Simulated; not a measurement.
# V_Mg-H2 (+1) in a 72-atom cell of MgS (F-43m)

One charge state (+1) of a complex in MgS (F-43m), run in a cell of 72 host atoms with 1 Mg taken out and 2 H put in.

Main program and level: unnamed code; plane-wave PAW DFT, PBEsol; relaxation and single points of a defect supercell at fixed charge in a uniform background.

### Step 1. Set-up

The cell holds 73 atoms: 35 Mg, 36 S and 2 H. Its edges and angles: a = 11.989 Å, b = 11.989 Å, c = 15.985 Å, α = 60.0°, β = 60.0°, γ = 60.0°. It derives from MgS (space group F-43m). Nearest the centre at fractional (0.333, 0.667, 0.500): H73 at 0.95 Å, H72 at 0.95 Å, S22 at 2.45 Å, S44 at 2.45 Å, S45 at 2.45 Å, S38 at 2.45 Å, Mg5 at 4.00 Å, Mg29 at 4.00 Å. The cell carries charge +1.

Screening for the image-charge correction: ε∞ = 4.14, ε0 = 6.69, computed on the host (DFPT, PBEsol).

The cell's shortest repeat is 12.0 Å.

The total moment is held at 1 μB.

### Step 2. Geometry, PBEsol

Random displacements of about 0.03 Å break the site symmetry at the start, so that the relaxation can reach a distorted minimum if there is one. Forces are taken at one point at (¼, ¼, ¼). The cell holds 1 electron fewer than the neutral one, with a uniform background that keeps it neutral on the whole. The electron count is odd, so at least one spin is unpaired; this run locks the moment at 1 μB.

Contents of qp1_M1.relax/input.yaml:

```yaml
crystal:
  lattice:
    - [0.0, 8.4772986, 8.4772986]
    - [8.4772986, 0.0, 8.4772986]
    - [11.3030648, 11.3030648, 0.0]
  atoms:
    - { symbol: Mg, position: [0.0, 0.0, 0.0] }
    - { symbol: S, position: [0.08333333, 0.08333333, 0.0625] }
    - { symbol: Mg, position: [0.0, 0.0, 0.25] }
    - { symbol: S, position: [0.08333333, 0.08333333, 0.3125] }
    - { symbol: Mg, position: [0.0, 0.0, 0.5] }
    - { symbol: S, position: [0.08333333, 0.08333333, 0.5625] }
    - { symbol: Mg, position: [0.0, 0.0, 0.75] }
    - { symbol: S, position: [0.08333333, 0.08333333, 0.8125] }
    - { symbol: Mg, position: [0.0, 0.33333333, 0.0] }
    - { symbol: S, position: [0.08333333, 0.41666667, 0.0625] }
    - { symbol: Mg, position: [0.0, 0.33333333, 0.25] }
    - { symbol: S, position: [0.08333333, 0.41666667, 0.3125] }
    - { symbol: Mg, position: [0.0, 0.33333333, 0.5] }
    - { symbol: S, position: [0.08333333, 0.41666667, 0.5625] }
    - { symbol: Mg, position: [0.0, 0.33333333, 0.75] }
    - { symbol: S, position: [0.08333333, 0.41666667, 0.8125] }
    - { symbol: Mg, position: [0.0, 0.66666667, 0.0] }
    - { symbol: S, position: [0.08333333, 0.75, 0.0625] }
    - { symbol: Mg, position: [0.0, 0.66666667, 0.25] }
    - { symbol: S, position: [0.08333333, 0.75, 0.3125] }
    - { symbol: Mg, position: [0.0, 0.66666667, 0.5] }
    - { symbol: S, position: [0.08333333, 0.75, 0.5625] }
    - { symbol: Mg, position: [0.0, 0.66666667, 0.75] }
    - { symbol: S, position: [0.08333333, 0.75, 0.8125] }
    - { symbol: Mg, position: [0.33333333, 0.0, 0.0] }
    - { symbol: S, position: [0.41666667, 0.08333333, 0.0625] }
    - { symbol: Mg, position: [0.33333333, 0.0, 0.25] }
    - { symbol: S, position: [0.41666667, 0.08333333, 0.3125] }
    - { symbol: Mg, position: [0.33333333, 0.0, 0.5] }
    - { symbol: S, position: [0.41666667, 0.08333333, 0.5625] }
    - { symbol: Mg, position: [0.33333333, 0.0, 0.75] }
    - { symbol: S, position: [0.41666667, 0.08333333, 0.8125] }
    - { symbol: Mg, position: [0.33333333, 0.33333333, 0.0] }
    - { symbol: S, position: [0.41666667, 0.41666667, 0.0625] }
    - { symbol: Mg, position: [0.33333333, 0.33333333, 0.25] }
    - { symbol: S, position: [0.41666667, 0.41666667, 0.3125] }
    - { symbol: Mg, position: [0.33333333, 0.33333333, 0.5] }
    - { symbol: S, position: [0.41666667, 0.41666667, 0.5625] }
    - { symbol: Mg, position: [0.33333333, 0.33333333, 0.75] }
    - { symbol: S, position: [0.41666667, 0.41666667, 0.8125] }
    - { symbol: Mg, position: [0.33333333, 0.66666667, 0.0] }
    - { symbol: S, position: [0.41666667, 0.75, 0.0625] }
    - { symbol: Mg, position: [0.33333333, 0.66666667, 0.25] }
    - { symbol: S, position: [0.41666667, 0.75, 0.3125] }
    - { symbol: S, position: [0.41666667, 0.75, 0.5625] }
    - { symbol: Mg, position: [0.33333333, 0.66666667, 0.75] }
    - { symbol: S, position: [0.41666667, 0.75, 0.8125] }
    - { symbol: Mg, position: [0.66666667, 0.0, 0.0] }
    - { symbol: S, position: [0.75, 0.08333333, 0.0625] }
    - { symbol: Mg, position: [0.66666667, 0.0, 0.25] }
    - { symbol: S, position: [0.75, 0.08333333, 0.3125] }
    - { symbol: Mg, position: [0.66666667, 0.0, 0.5] }
    - { symbol: S, position: [0.75, 0.08333333, 0.5625] }
    - { symbol: Mg, position: [0.66666667, 0.0, 0.75] }
    - { symbol: S, position: [0.75, 0.08333333, 0.8125] }
    - { symbol: Mg, position: [0.66666667, 0.33333333, 0.0] }
    - { symbol: S, position: [0.75, 0.41666667, 0.0625] }
    - { symbol: Mg, position: [0.66666667, 0.33333333, 0.25] }
    - { symbol: S, position: [0.75, 0.41666667, 0.3125] }
    - { symbol: Mg, position: [0.66666667, 0.33333333, 0.5] }
    - { symbol: S, position: [0.75, 0.41666667, 0.5625] }
    - { symbol: Mg, position: [0.66666667, 0.33333333, 0.75] }
    - { symbol: S, position: [0.75, 0.41666667, 0.8125] }
    - { symbol: Mg, position: [0.66666667, 0.66666667, 0.0] }
    - { symbol: S, position: [0.75, 0.75, 0.0625] }
    - { symbol: Mg, position: [0.66666667, 0.66666667, 0.25] }
    - { symbol: S, position: [0.75, 0.75, 0.3125] }
    - { symbol: Mg, position: [0.66666667, 0.66666667, 0.5] }
    - { symbol: S, position: [0.75, 0.75, 0.5625] }
    - { symbol: Mg, position: [0.66666667, 0.66666667, 0.75] }
    - { symbol: S, position: [0.75, 0.75, 0.8125] }
    - { symbol: H, position: [0.365588, 0.569904, 0.524191] }
    - { symbol: H, position: [0.236571, 0.698921, 0.524191] }
  host:
    repeats: [3, 3, 4]
    atoms:
      - { symbol: Mg, position: [0.0, 0.0, 0.0] }
      - { symbol: S, position: [0.25, 0.25, 0.25] }
total_charge: 1
basis:
  ecutwfc: 420
  xc_grid: 2
hamiltonian:
  xc: pbesol
kpoints:
  mp_grid: { grid: [1, 1, 1], shift: [0.25, 0.25, 0.25] }
magnetization:
  spin_polarized: true
  initial_magnetization: 1
  spin_locking: { lock_magnetization: hard }
scf:
  occupations: { method: fixed }
  max_iter: 100
output:
  forces: true
  charged_corrections:
    epsilon: 4.14
    static_epsilon: 6.69
    defect_position: [0.333333, 0.666667, 0.5]
relax:
  f_tol: 0.02
  max_steps: 80
  random_displacement: { amplitude: 0.03, seed: 7029 }
checkpoint:
  write: "../qp1_M1.relax.run"
  compress: false
  write_wavefunctions: true
  write_every: 100000
```

Started as:

```console
$ dft run input.yaml --threads 4 --pin off --max-ram 6594MiB --backend cpu --events-out ev --progress --plain --runs-dir out
```

Numbers of over 12 decimals in the logs are rounded to 6 here.

Log:

```text
[... repeated set-up lines and file paths are left out, and long positions are rounded to six places ...]
Engine: dft, aarch64-unknown-linux-gnu
Pseudopotentials: kind: paw
Pseudopotential: Mg, paw, valence charge 10, recommended cutoff 420 eV (normal), Mg.paw
Pseudopotential: S, paw, valence charge 6, recommended cutoff 420 eV (normal), S.paw
Pseudopotential: H, paw, valence charge 1, recommended cutoff 420 eV (normal), H.paw
Functional definition: PBEsol
  exchange = pbesol_x
  correlation = pbesol_c
Crystal: 73 atoms, lattice volume = 1624.580 Å³
Basis set: ecut = 420 eV, 31637 PW (Γ), exchange–correlation on 162×162×216 points (8 copies of the dense FFT grid, shifted against one another)
Bands: 357, of which v1, the nominal top of the filled ones, is band 284 counted from 1 (283 counted from 0)
Symmetry: 1 space group operations
k-points: 1
Non-local potential: Mg, projectors of the file, l = 0: 3, l = 1: 2, l = 2: 1
Non-local potential: S, projectors of the file, l = 0: 2, l = 1: 2, l = 2: 2
Non-local potential: H, projectors of the file, l = 0: 2, l = 1: 1
PAW form: soft (Blöchl's): semilocal exchange-correlation on the pseudo side does not see the compensation charge
PAW frozen core: Mg, regenerated for the run's functional, and the local potential with it (the file was generated under x = pbe(κ = 0.804, μ = 0.219515), c = pbe(β = 0.066725))
PAW frozen core: S, regenerated for the run's functional, and the local potential with it (the file was generated under x = pbe(κ = 0.804, μ = 0.219515), c = pbe(β = 0.066725))
PAW one-centre angular grid: Mg, 110 points (default); XC on 64 Gauss nodes
PAW one-centre angular grid: S, 110 points (default); XC on 64 Gauss nodes
PAW one-centre angular grid: H, 110 points (default); XC on 64 Gauss nodes
Initial density: superposition of atomic densities (chi_scale 0.1, normalization cell, long waves kept (reshape's long-wave potential 0.20 eV rms))
Starting moments: Σ|m| = 1 μB on 73 of 73 sites
Initial wavefunctions: pseudopotential atomic-orbital guess
Functional: x = pbesol(κ = 0.804, μ = 0.123457), c = pbesol(β = 0.046)
SCF iter   1: F=—  HF=-98916.273277 eV  |F-HF|=—  |Δ(HF+E_count)|=         —  Δρ=2.04e-2 (↑1.85e-2 ↓2.04e-2)  dr2=2.69e1  dr2_m=1.17e-1  M=1.000 μB ∫|m|=1.038 μB  β_m=0.30  ethr=3.10e-3  ⟨swp⟩=4.0  Hψ=1982  notcnv=0  defer=140
preconditioner: auto → Resta (q_TF=auto, 2.289 Å⁻¹)  ε∞=3.5  [insulator: Δε(μ)=0.289 eV  Ē_g=9.915 eV  n_scr=338 (ndim 8)  ℏωp=15.6 eV  f_vac=0.000  ε∞_Penn≈3.5]
spin=Collinear: Resta preconditioning applied to the charge; magnetization (m = ρ↑ − ρ↓) channel mixes plain (no charge-response kernel on spin).
SCF iter   2: F=—  HF=-98912.080211 eV  |F-HF|=—  |Δ(HF+E_count)|=    4.19e0  Δρ=1.42e-2 (↑1.31e-2 ↓1.42e-2)  dr2=1.32e1  dr2_m=5.99e-2  M=1.000 μB ∫|m|=1.038 μB  β_m=0.63  ethr=3.10e-3  ⟨swp⟩=2.0  Hψ=762  notcnv=0  defer=143
SCF iter   3: F=—  HF=-98909.308396 eV  |F-HF|=—  |Δ(HF+E_count)|=    2.77e0  Δρ=2.45e-3 (↑2.02e-3 ↓2.45e-3)  dr2=4.63e-1  dr2_m=6.90e-3  M=1.000 μB ∫|m|=1.081 μB  β_m=0.80  ethr=2.33e-3  ⟨swp⟩=4.0  Hψ=1266  notcnv=0  defer=142
SCF iter   4: F=—  HF=-98909.412160 eV  |F-HF|=—  |Δ(HF+E_count)|=   1.04e-1  Δρ=2.18e-3 (↑6.83e-4 ↓2.18e-3)  dr2=3.67e-1  dr2_m=1.23e-2  M=1.000 μB ∫|m|=1.099 μB  β_m=0.68  ethr=8.17e-5  ⟨swp⟩=3.0  Hψ=987  notcnv=0  defer=143
SCF iter   5: F=—  HF=-98909.369736 eV  |F-HF|=—  |Δ(HF+E_count)|=   4.24e-2  Δρ=9.18e-4 (↑3.82e-4 ↓9.18e-4)  dr2=5.84e-2  dr2_m=2.21e-3  M=1.000 μB ∫|m|=1.094 μB  β_m=0.71  ethr=6.48e-5  ⟨swp⟩=3.0  Hψ=837  notcnv=0  defer=143
SCF iter   6: F=—  HF=-98909.376831 eV  |F-HF|=—  |Δ(HF+E_count)|=   7.10e-3  Δρ=8.35e-4 (↑2.54e-4 ↓8.35e-4)  dr2=4.74e-2  dr2_m=1.97e-3  M=1.000 μB ∫|m|=1.094 μB  β_m=0.60  ethr=1.03e-5  ⟨swp⟩=3.0  Hψ=833  notcnv=0  defer=143
SCF iter   7: F=—  HF=-98909.376660 eV  |F-HF|=—  |Δ(HF+E_count)|=   1.72e-4  Δρ=3.57e-4 (↑1.31e-4 ↓3.57e-4)  dr2=8.19e-3  dr2_m=3.58e-4  M=1.000 μB ∫|m|=1.094 μB  β_m=0.75  ethr=8.36e-6  ⟨swp⟩=2.0  Hψ=603  notcnv=0  defer=143
SCF iter   8: F=—  HF=-98909.377321 eV  |F-HF|=—  |Δ(HF+E_count)|=   6.61e-4  Δρ=9.65e-5 (↑3.28e-5 ↓9.65e-5)  dr2=5.94e-4  dr2_m=2.86e-5  M=1.000 μB ∫|m|=1.094 μB  β_m=0.81  ethr=1.44e-6  ⟨swp⟩=2.0  Hψ=736  notcnv=0  defer=143
SCF iter   9: F=—  HF=-98909.377427 eV  |F-HF|=—  |Δ(HF+E_count)|=   1.06e-4  Δρ=8.43e-6 (↑8.08e-6 ↓8.43e-6)  dr2=5.52e-6  dr2_m=8.30e-8  M=1.000 μB ∫|m|=1.094 μB  β_m=0.89  ethr=1.05e-7  ⟨swp⟩=2.0  Hψ=805  notcnv=0  defer=143
SCF iter  10: F=-98909.377436 eV  HF=-98909.377436 eV  |F-HF|=2.42e-7  |Δ(HF+E_count)|=   9.16e-6  Δρ=3.59e-6 (↑2.05e-6 ↓3.59e-6)  dr2=1.00e-6  dr2_m=3.38e-8  M=1.000 μB ∫|m|=1.094 μB  ethr=9.74e-10  ⟨swp⟩=3.0  Hψ=1743  notcnv=0
SCF 1 converged in 10 iterations: F = -98909.377436 eV  dr2 = 1.00e-6
  greatest PAW one-centre occupation: 1.000 electrons in one spin orbital (limit 2), on the Mg atom at site 47 (counted from 0), in its partial waves of l = 0
relax step   1: F+E_penalty+E_count = -98909.37743602 eV  Δ(F+E_penalty+E_count) = +0.000e0 eV  max|allowed force component| = 1.540e0 eV/Å  Δτ_max = 0.0000 Å  (10 SCF iters, dr2 threshold 1.00e-5 eV, accepted)
[... the SCF cycles and remarks between the steps are left out from here to the last step ...]
relax step   2: F+E_penalty+E_count = -98910.07251448 eV  Δ(F+E_penalty+E_count) = -6.951e-1 eV  max|allowed force component| = 7.768e-1 eV/Å  Δτ_max = 0.1947 Å  (7 SCF iters, dr2 threshold 1.00e-4 eV, accepted)
relax step   3: F+E_penalty+E_count = -98910.29340035 eV  Δ(F+E_penalty+E_count) = -2.209e-1 eV  max|allowed force component| = 3.387e-1 eV/Å  Δτ_max = 0.1941 Å  (6 SCF iters, dr2 threshold 3.77e-5 eV, accepted)
relax step   4: F+E_penalty+E_count = -98910.31223668 eV  Δ(F+E_penalty+E_count) = -1.884e-2 eV  max|allowed force component| = 5.636e-2 eV/Å  Δτ_max = 0.0739 Å  (6 SCF iters, dr2 threshold 2.18e-5 eV, accepted)
relax step   5: F+E_penalty+E_count = -98910.32327017 eV  Δ(F+E_penalty+E_count) = -1.103e-2 eV  max|allowed force component| = 3.215e-2 eV/Å  Δτ_max = 0.1206 Å  (8 SCF iters, accepted)
SCF iter   1: F=—  HF=-98910.325701 eV  |F-HF|=—  |Δ(HF+E_count)|=         —  Δρ=3.83e-4 (↑2.77e-4 ↓3.83e-4)  dr2=5.16e-3  dr2_m=2.81e-4  M=1.000 μB ∫|m|=1.089 μB  β_m=0.30  ethr=7.13e-6  ⟨swp⟩=5.5  Hψ=1307  notcnv=0  defer=143
SCF iter   2: F=—  HF=-98910.325468 eV  |F-HF|=—  |Δ(HF+E_count)|=   2.33e-4  Δρ=2.36e-4 (↑2.02e-4 ↓2.36e-4)  dr2=1.48e-3  dr2_m=7.21e-5  M=1.000 μB ∫|m|=1.088 μB  β_m=0.45  ethr=9.10e-7  ⟨swp⟩=2.0  Hψ=863  notcnv=0  defer=143
SCF iter   3: F=—  HF=-98910.325488 eV  |F-HF|=—  |Δ(HF+E_count)|=   2.02e-5  Δρ=1.14e-4 (↑8.84e-5 ↓1.14e-4)  dr2=4.33e-4  dr2_m=2.54e-5  M=1.000 μB ∫|m|=1.088 μB  β_m=0.52  ethr=2.61e-7  ⟨swp⟩=2.0  Hψ=961  notcnv=0  defer=140
SCF iter   4: F=—  HF=-98910.325534 eV  |F-HF|=—  |Δ(HF+E_count)|=   4.56e-5  Δρ=1.46e-5 (↑1.42e-5 ↓1.46e-5)  dr2=1.50e-5  dr2_m=3.52e-7  M=1.000 μB ∫|m|=1.088 μB  β_m=0.68  ethr=7.64e-8  ⟨swp⟩=2.0  Hψ=984  notcnv=0  defer=134
SCF iter   5: F=—  HF=-98910.325281 eV  |F-HF|=—  |Δ(HF+E_count)|=   2.53e-4  Δρ=5.32e-6 (↑4.81e-6 ↓5.32e-6)  dr2=2.46e-6  dr2_m=2.91e-8  M=1.000 μB ∫|m|=1.088 μB  β_m=0.75  ethr=2.65e-9  ⟨swp⟩=2.0  Hψ=867  notcnv=0  defer=134
SCF iter   6: F=—  HF=-98910.325281 eV  |F-HF|=—  |Δ(HF+E_count)|=   6.69e-7  Δρ=1.62e-6 (↑1.31e-6 ↓1.62e-6)  dr2=2.45e-7  dr2_m=2.57e-9  M=1.000 μB ∫|m|=1.088 μB  β_m=0.82  ethr=4.34e-10  ⟨swp⟩=2.0  Hψ=867  notcnv=0  defer=134
SCF iter   7: F=-98910.325281 eV  HF=-98910.325281 eV  |F-HF|=9.14e-9  |Δ(HF+E_count)|=   1.18e-7  Δρ=4.70e-7 (↑4.36e-7 ↓4.70e-7)  dr2=1.97e-8  dr2_m=2.50e-10  M=1.000 μB ∫|m|=1.088 μB  ethr=1.76e-11  ⟨swp⟩=4.0  Hψ=1848  notcnv=0
SCF 6 converged in 7 iterations: F = -98910.325281 eV  dr2 = 1.97e-8
relax step   6: F+E_penalty+E_count = -98910.32528133 eV  Δ(F+E_penalty+E_count) = -2.011e-3 eV  max|allowed force component| = 1.802e-2 eV/Å  Δτ_max = 0.0206 Å  (7 SCF iters, accepted)
NSCF: frozen V_eff on 1 k-points
the band table was solved once a step of the walk had ended and its energy, with any forces and stress, was formed, with the checks that follow a solve (3083 applications of the Hamiltonian). They found nothing against the state; [...]
SCF converged after 7 iterations
Stability checked in part: among states of this total moment the steps that led to this state did not find it unstable. No probe was made; neither looks for a lower state of another moment (fixed_total_moment; see scf.lower_state_search)
Magnetization: 1.0000 μB (284.0000 up, 283.0000 down)
Absolute magnetization: 1.0862 μB (∫|ρ↑−ρ↓|, with the PAW one-centre terms)
Spin contamination: 0.0021 ħ² per cell (⟨S²⟩ above its minimum at these occupations)
Per-site moments (μB) at R_I (Å): [(-1.7330479159532873e-6, 1.006772), (8.645905112828445e-5, 1.005109), (1.2369984241268986e-5, 1.005984), [... 70 left out ...]
Free energy (F): -98910.325281 eV
Harris-Foulkes:  -98910.325281 eV  (|F-HF|=9.14e-9)
Internal energy: -98910.325281 eV  (E = F + TS)
E sigma→0 (E₀):  -98910.325281 eV
Fermi energy:    3.011023 (↑ 3.009423, ↓ 3.011023) eV
--- Per-component energies (eV) ---
  E_band       = -12966.110946
  E_kinetic    = 6555.405702
  E_local      = -66710.807761  (includes V_loc(G=0)·N_el)
  E_nonlocal   = 4386.072165
  E_hartree    = 24203.050276
  E_xc         = -4497.785319
  E_vxc        = -4491.084214  (∫ρ·V_xc dr)
  E_paw        = -30873.410573  (= ΣΔE_a)
  E_vpaw       = -1111.794734  (= ΣTr[D̂ρ^β])
  E_aug_tail   = -0.002297  (compensation charges beyond the density's cutoff)
  E_ewald      = -31977.137829
  E_core_change = 4.290354  (= ΣΔE_core)
  E_smearing   = -0.000000  (= −TS)
  E_closure    = -0.000000  (closes the sum)
  E_deformation_potential = 10.420070  (in the stress; not in F)
  Σ components = -98910.325281   (vs F -98910.325281, Δ=0.00e0)
--- Forces (eV/Å), atoms counted from 1 ---
  atom   1  Mg     0.00010304    -0.00095228    -0.00199481
  atom   2  S      0.00026383     0.00329747    -0.00165156
  [... 2 atoms left out ...]
  atom   5  Mg    -0.00219590     0.00475655    -0.00255880
  [... 15 atoms left out ...]
  atom  21  Mg     0.00646447     0.00119875    -0.00517102
  atom  22  S     -0.00413481     0.00625044     0.00778860
  [... 4 atoms left out ...]
  atom  27  Mg     0.00340437    -0.00654878     0.00952558
  [... 1 atom left out ...]
  atom  29  Mg    -0.00217893    -0.00077561    -0.00314318
  [... 8 atoms left out ...]
  atom  38  S      0.01258346    -0.00940021     0.01801885
  [... 5 atoms left out ...]
  atom  44  S     -0.00476315    -0.00210739     0.00507009
  atom  45  S      0.00033364     0.00206877     0.00176587
  [... 26 atoms left out ...]
  atom  72  H     -0.00849926     0.00911103    -0.01606787
  atom  73  H      0.00371325    -0.00214250    -0.00621504
  max |Σ_I F_I| component: 4.87e-5 eV/Å
--- Charged-cell corrections in eV (Makov–Payne, q = +1.000 e, ε = 6.690) ---
  F (periodic)     = -98910.325281  (uncorrected; the corrections below are reported, never added to it)
  E_corr1          = +0.260208  (monopole, q²α_M/2εL)
  F Makov-Payne    = -98910.065073  (F + E_corr1; no measured alignment; for a localised charge, not one spread in a band: unchecked)
  no potential alignment in this run, which stands beside a crystal: run the host's input off dft write-host-input, and read the two finished runs by dft place-levels (neither reads a slab, a wire or a sheet, whose cell leaves a vacuum)
--- Band table (eV) ---
  k-point 0 ↑: bands = ["-70.5493", "-70.5489", "-70.5161", "-70.5160", [... 349 left out ...] "10.5463", "10.5579", "10.5739", "10.7014"]
  k-point 0 ↓: bands = ["-70.5492", "-70.5488", "-70.5161", "-70.5161", [... 349 left out ...] "10.5524", "10.5711", "10.5856", "10.7201"]
--- Relaxed structure (6 steps of the walk, 6 accepted, 0 SCFs on fresh bases) ---
  F+E_penalty+E_count = -98910.32528133 eV   max|allowed force component| = 1.802e-2 eV/Å
  atoms:
    - { symbol: Mg, position: [0.000300, 0.001410, -0.000242] }
    - { symbol: S, position: [0.084040, 0.084359, 0.062175] }
    [... 2 atoms left out ...]
    - { symbol: Mg, position: [-0.004541, 0.014628, 0.496580] }
    [... 15 atoms left out ...]
    - { symbol: Mg, position: [-0.006353, 0.664311, 0.495606] }
    - { symbol: S, position: [0.058402, 0.759907, 0.568308] }
    [... 4 atoms left out ...]
    - { symbol: Mg, position: [0.333985, 0.005270, 0.251099] }
    [... 1 atom left out ...]
    - { symbol: Mg, position: [0.335007, -0.007337, 0.498739] }
    [... 8 atoms left out ...]
    - { symbol: S, position: [0.426579, 0.391771, 0.568318] }
    [... 5 atoms left out ...]
    - { symbol: S, position: [0.421573, 0.754842, 0.312091] }
    - { symbol: S, position: [0.409290, 0.742691, 0.552113] }
    [... 26 atoms left out ...]
    - { symbol: H, position: [0.392556, 0.530610, 0.533229] }
    - { symbol: H, position: [0.197222, 0.725423, 0.533334] }
```

Run time: 4.5 min. Hardware: 4 threads of Arm Neoverse V2, shared host; peak memory 5.6 GiB.

Step by step:

```csv
step,energy less that of the first step (eV),largest force component (eV/Å)
1,0.0000,1.5401
2,-0.6951,0.7768
3,-0.9160,0.3387
4,-0.9348,0.0564
5,-0.9458,0.0321
6,-0.9478,0.0180
```

The atoms that moved most (Å, from the sites as typed, ahead of the random displacement):

```csv
atom,dx,dy,dz,length
H72,-0.231,0.331,-0.103,0.417
H73,0.328,-0.230,-0.108,0.415
S45,-0.180,-0.180,-0.123,0.282
S38,-0.146,0.150,-0.126,0.244
S22,0.149,-0.146,-0.126,0.244
Mg60,-0.079,0.087,0.085,0.145
Mg21,-0.070,-0.103,-0.073,0.144
Mg5,0.085,-0.077,0.087,0.144
```

The largest force component ends at 0.0180 eV/Å, within the tolerance of 0.02 eV/Å. The energy fell by 0.95 eV, counted from the randomly displaced start.

The atoms nearest to the centre after the run:

```csv
atom,distance (Å)
H73,1.341
H72,1.341
S45,2.168
S44,2.454
S38,2.691
S22,2.691
Mg46,3.880
Mg68,3.907
Mg29,3.908
Mg43,3.938
```

Neighbours of the added atoms: H72: S38 1.37, H73 2.34, S45 2.82 Å; H73: S22 1.37, H72 2.34, S45 2.82 Å.

(Continued in part 2 of 2.)

[Logs are printed without paths, hosts, clocks, repeated set-up lines and the standing remarks that a program may print on its own settings, such as how far it seeks lower states.]

[Hosts, paths, dates, database ids (printed as entryN), source tags and the programs' standing remarks are cut or masked in the printed files.]

[A defect's name tells the site on which it was built; relaxed atoms can leave that site.]

[For some hosts the program warned that the k-mesh of the response run may be too coarse for force constants and the static dielectric constant; such warnings are not shown here.]
